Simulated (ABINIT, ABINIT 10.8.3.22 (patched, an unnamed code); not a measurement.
# CsH (Fm-3m): G0W0 with ABINIT, start to end

Wanted: ground state, empty states, screening and self-energy for CsH (Fm-3m).

Main program and level: ABINIT 10.8.3.22 (patched build); LDA and many-body steps on it, plane waves.

The database entry behind the starting cell differs from later determinations by our own check (0.1 to 0.3 % short, probably kX units), so it need not match the best structure at ambient conditions.

### 1. Set-up

It takes space group Fm-3m (No. 225, cubic). The conventional cell has a = 6.376 Å, b = 6.376 Å, c = 6.376 Å, α = 90.00°, β = 90.00°, γ = 90.00°. Cs has 6 H at 3.19 Å nearest. Nearest to H lie 6 Cs at 3.19 Å. Farther neighbours are not listed.

The cell and positions come from the Crystallography Open Database and are kept as given unless a step says otherwise. Spin-orbit coupling is left out unless a step names it.

### 2. Ground state

This step: ABINIT 10.8.3.22 (patched build); DFT, LDA, plane waves, norm-conserving pseudopotentials.

The ground-state density comes first.

Contents of run.abi:

```
acell 3*1.0 Angstrom
rprim 
  -0.000000000000 3.188000000000 3.188000000000
  3.188000000000 -0.000000000000 3.188000000000
  3.188000000000 3.188000000000 -0.000000000000
ntypat 2
znucl 55 1
natom 2
typat 1 2
xred 
  0.000000000000 0.000000000000 0.000000000000
  0.500000000000 0.500000000000 0.500000000000
pp_dirpath "pseudos"
pseudos "Cs.upf, H.upf"
ecut 31
ngkpt 6 6 6
nshiftk 1
shiftk 0 0 0
kptopt 1
chksymbreak 0
nband 10
occopt 1
tolvrs 1e-10
nstep 60
prtwf 0
optforces 0
optstress 0
indata_prefix "in"
outdata_prefix "out"
tmpdata_prefix "tmp"
```

The run is started by

```bash
abinit run.abi > log
```

Numbers of over 12 decimals in the logs are rounded to 6 here.

The program printed:

```text
.Version 10.8.3.22 of ABINIT. v10.8.2 released Aug 2026.

 Symmetries : space group Fm -3 m (#225); Bravais cF (face-center cubic)
================================================================================
 Values of the parameters that define the memory need of the present run
     intxc =       0    ionmov =       0      iscf =       7    lmnmax =       8
     lnmax =       8     mgfft =      45  mpssoang =       4    mqgrid =    3001
     natom =       2  nloc_mem =       1    nspden =       1   nspinor =       1
    nsppol =       1      nsym =      48    n1xccc =    2501    ntypat =       2
    occopt =       1   xclevel =       1
-    mband =          10        mffmem =           1         mkmem =          16
       mpw =        3623          nfft =       91125          nkpt =          16
================================================================================
  Rough estimation (10% accuracy) of disk space for files :
================================================================================

--------------------------------------------------------------------------------
------------- Echo of variables that govern the present computation ------------
--------------------------------------------------------------------------------
 -outvars: echo values of preprocessed input variables --------
            acell      1.8897261259E+00  1.8897261259E+00  1.8897261259E+00 Bohr

      chksymbreak           0
             ecut      3.10000000E+01 Hartree
-          fftalg         112

              ixc       -1012
              kpt      0.00000000E+00  0.00000000E+00  0.00000000E+00
                       1.66666667E-01  0.00000000E+00  0.00000000E+00
                       3.33333333E-01  0.00000000E+00  0.00000000E+00
                       5.00000000E-01  0.00000000E+00  0.00000000E+00
                       1.66666667E-01  1.66666667E-01  0.00000000E+00
                       3.33333333E-01  1.66666667E-01  0.00000000E+00
                       5.00000000E-01  1.66666667E-01  0.00000000E+00
                      -3.33333333E-01  1.66666667E-01  0.00000000E+00
                      -1.66666667E-01  1.66666667E-01  0.00000000E+00
   [... 5 further rows ...]
                      -3.33333333E-01  3.33333333E-01  1.66666667E-01
                      -3.33333333E-01  5.00000000E-01  1.66666667E-01
         kptrlatt        6    0    0      0    6    0      0    0    6
          kptrlen      5.11191270E+01
P           mkmem          16
            natom           2
            nband          10
            ngfft          45      45      45
             nkpt          16
            nstep          60
             nsym          48
           ntypat           2
              occ      2.000000  2.000000  2.000000  2.000000  2.000000  0.000000
                       0.000000  0.000000  0.000000  0.000000
        optforces           0
        optstress           0
            prtwf           0
            rprim     -0.0000000000E+00  3.1880000000E+00  3.1880000000E+00
[...]
spgroup         225

           tolvrs      1.00000000E-10

             xred      0.0000000000E+00  0.0000000000E+00  0.0000000000E+00
[...]
znucl       55.00000    1.00000

================================================================================

 chkinp: Checking input parameters for consistency.

================================================================================
== DATASET  1 ==================================================================
-   mpi_nproc: 1, omp_nthreads: -1 (-1 if OMP is not activated)

--- !DatasetInfo
iteration_state: {dtset: 1, }
dimensions: {natom: 2, nkpt: 16, mband: 10, nsppol: 1, nspinor: 1, nspden: 1, mpw: 3623, }
cutoff_energies: {ecut:  31.0, pawecutdg:  -1.0, }
electrons: {nelect:   1.00000000E+01, charge:   0.00000000E+00, occopt:   1.00000000E+00, tsmear:   1.00000000E-02, }

 Real(R)+Recip(G) space primitive vectors, cartesian coordinates (Bohr,Bohr^-1):
 R(1)=  0.0000000  6.0244469  6.0244469  G(1)= -0.0829952  0.0829952  0.0829952
 R(2)=  6.0244469  0.0000000  6.0244469  G(2)=  0.0829952 -0.0829952  0.0829952
 R(3)=  6.0244469  6.0244469  0.0000000  G(3)=  0.0829952  0.0829952 -0.0829952
 Unit cell volume ucvol=  4.3730207E+02 bohr^3
 Angles (23,13,12)=  6.00000000E+01  6.00000000E+01  6.00000000E+01 degrees

 getcut: wavevector=  0.0000  0.0000  0.0000  ngfft=  45  45  45
         ecut(hartree)=     31.000   => boxcut(ratio)=   2.06051

--- Pseudopotential description ------------------------------------------------
- Cs Generated using ONCVPSP code by D. R. Hamann
- 55.00000   9.00000  201201                  znucl, zion, pspdat
12 -1012 3 -1 2328                            pspcod,pspxc,lmax,lloc,mmax
     nproj     2     2     2     2
  pspatm : epsatm=   21.68725381
         --- l  ekb(1:nproj) -->
[...]
pspatm: atomic psp has been read  and splines computed

- H Generated using ONCVPSP code by D. R. Hamann
-  1.00000   1.00000  180309                  znucl, zion, pspdat
12 -1012 1 -1 1180                            pspcod,pspxc,lmax,lloc,mmax
     nproj     2     1     0     0
  pspatm : epsatm=    0.35439867
         --- l  ekb(1:nproj) -->
             0   -1.665338   -0.519510
             1   -0.275071
 pspatm: atomic psp has been read  and splines computed

   2.20416525E+02                                ecore*ucvol(ha*bohr**3)
--------------------------------------------------------------------------------

_setup2: Arith. and geom. avg. npw (full set) are    3602.847    3602.825

================================================================================

--- !BeginCycle
iteration_state: {dtset: 1, }
solver: {iscf: 7, nstep: 60, nline: 4, wfoptalg: 0, }
tolerances: {tolvrs: 1.00E-10, }

     iter   Etot(hartree)      deltaE(h)  residm     vres2
 ETOT  1  -23.995877116049    -2.400E+01 2.032E-02 2.162E+02
 ETOT  2  -24.026635544660    -3.076E-02 6.803E-04 1.090E+00
 ETOT  3  -24.026903292651    -2.677E-04 2.019E-03 4.215E-01
 ETOT  4  -24.026934009558    -3.072E-05 2.475E-03 5.396E-04
 ETOT  5  -24.026934158056    -1.485E-07 3.509E-03 7.016E-05
 ETOT  6  -24.026934171512    -1.346E-08 7.499E-04 3.046E-06
 ETOT  7  -24.026934172015    -5.026E-10 4.624E-04 1.556E-07
 ETOT  8  -24.026934172056    -4.122E-11 7.432E-05 1.211E-08
 ETOT  9  -24.026934172058    -1.840E-12 1.214E-05 8.183E-11

 At SCF step    9       vres2   =  8.18E-11 < tolvrs=  1.00E-10 =>converged.

--- !ResultsGS
iteration_state: {dtset: 1, }
comment   : Summary of ground state results
lattice_vectors:
- [ -0.0000000,   6.0244469,   6.0244469, ]
- [  6.0244469,  -0.0000000,   6.0244469, ]
- [  6.0244469,   6.0244469,  -0.0000000, ]
lattice_lengths: [   8.51985,    8.51985,    8.51985, ]
lattice_angles: [ 60.000,  60.000,  60.000, ] # degrees, (23, 13, 12)
lattice_volume:   4.3730207E+02
convergence: {deltae: -1.840E-12, res2:  8.183E-11, residm:  1.214E-05, diffor:  0.000E+00, }
etotal    :  -2.40269342E+01
entropy   :   0.00000000E+00
fermie    :   6.42267460E-02
cartesian_stress_tensor: null
pressure_GPa: null
xred      :
- [  0.0000E+00,   0.0000E+00,   0.0000E+00, Cs]
- [  5.0000E-01,   5.0000E-01,   5.0000E-01,  H]
cartesian_forces: null
force_length_stats: {min: null, max: null, mean: null, }

 Integrated electronic density in atomic spheres:
 ------------------------------------------------
 Atom  Sphere_radius  Integrated_density
    1        2.00000          4.47256378
    2        2.00000          1.08668999
================================================================================

 ----iterations are completed or convergence reached----

 Mean square residual over all n,k,spin=   13.344E-08; max=  12.139E-06
 reduced coordinates (array xred) for    2 atoms
       0.000000000000      0.000000000000      0.000000000000
       0.500000000000      0.500000000000      0.500000000000
 rms dE/dt=  0.0000E+00; max dE/dt=  0.0000E+00; dE/dt below (all hartree)
    1       0.000000000000      0.000000000000      0.000000000000
    2       0.000000000000      0.000000000000      0.000000000000

 cartesian coordinates (angstrom) at end:
    1      0.000000     0.000000     0.000000
    2      3.188000     3.188000     3.188000
 length scales=  1.889726125908  1.889726125908  1.889726125908 bohr
              =  1.000000000000  1.000000000000  1.000000000000 angstroms
 prteigrs : about to open file out_EIG
 Fermi (or HOMO) energy (hartree) =   0.06423   Average Vxc (hartree)=  -0.28349
 Eigenvalues (hartree) for nkpt=  16  k points:
 kpt#   1, nband= 10, wtk=  0.00463, kpt=  0.0000  0.0000  0.0000 (reduced coord)
  -0.72637   -0.22574   -0.22574   -0.22574   -0.00418    0.24858    0.24858    0.24858
   0.27254    0.31552
 prteigrs : prtvol=0 or 1, do not print more k-points.

--- !EnergyTerms
iteration_state     : {dtset: 1, }
comment             : Components of total free energy in Hartree
kinetic             :  5.64887023681931E+00
hartree             :  3.20055276836607E+00
xc                  : -7.18822019839371E+00
Ewald energy        : -1.64153609977453E+01
psp_core            :  5.04037228558503E-01
local_psp           : -1.30822222923221E+01
non_local_psp       :  3.30540908265912E+00
total_energy        : -2.40269341720581E+01
total_energy_eV     : -6.53806186062633E+02
band_energy         : -2.80224718086789E+00

== END DATASET(S) ==============================================================
================================================================================

 -outvars: echo values of variables after computation  --------
           etotal     -2.4026934172E+01
            nband          10
             nkpt          16
          spgroup         225
 [... the other variables as echoed above ...]

 Calculation completed.
```

Run time: 20 s. Hardware: 1 MPI rank of Arm Neoverse V1, shared host; peak memory 0.08 GiB.

This step gave:

- total energy: -653.8062 eV
- gap: 1.956 eV
- k of the valence top: 0.5, 0, 0
- k of the conduction bottom: 0.5, 0, 0
- least direct gap: 1.956 eV

The gap is direct, at (0.500, 0.000, 0.000).

(Continued in part 2 of 3.)

[Paths, hosts, dates, memory and timing lines, banners, echoed tables and standing remarks are left out of the program output.]

[Logs are printed without paths, hosts, clocks, repeated set-up lines and the standing remarks that a program may print on its own settings, such as how far it seeks lower states.]

[Runs of the session that timed out or met a known fault of the program may be left out.]

[Hosts, paths, dates, database ids (printed as entryN), source tags and the programs' standing remarks are cut or masked in the printed files.]

[G0W0 gaps are taken among the corrected bands and points alone; a level outside them can change the order at an edge.]

[Where the unnamed code stands beside ABINIT at settings called matched, ABINIT's density can come from a denser mesh and the files from another edition; pairs whose starting gaps differed by over 0.03 eV were left out, so agreement reads better than it is.]
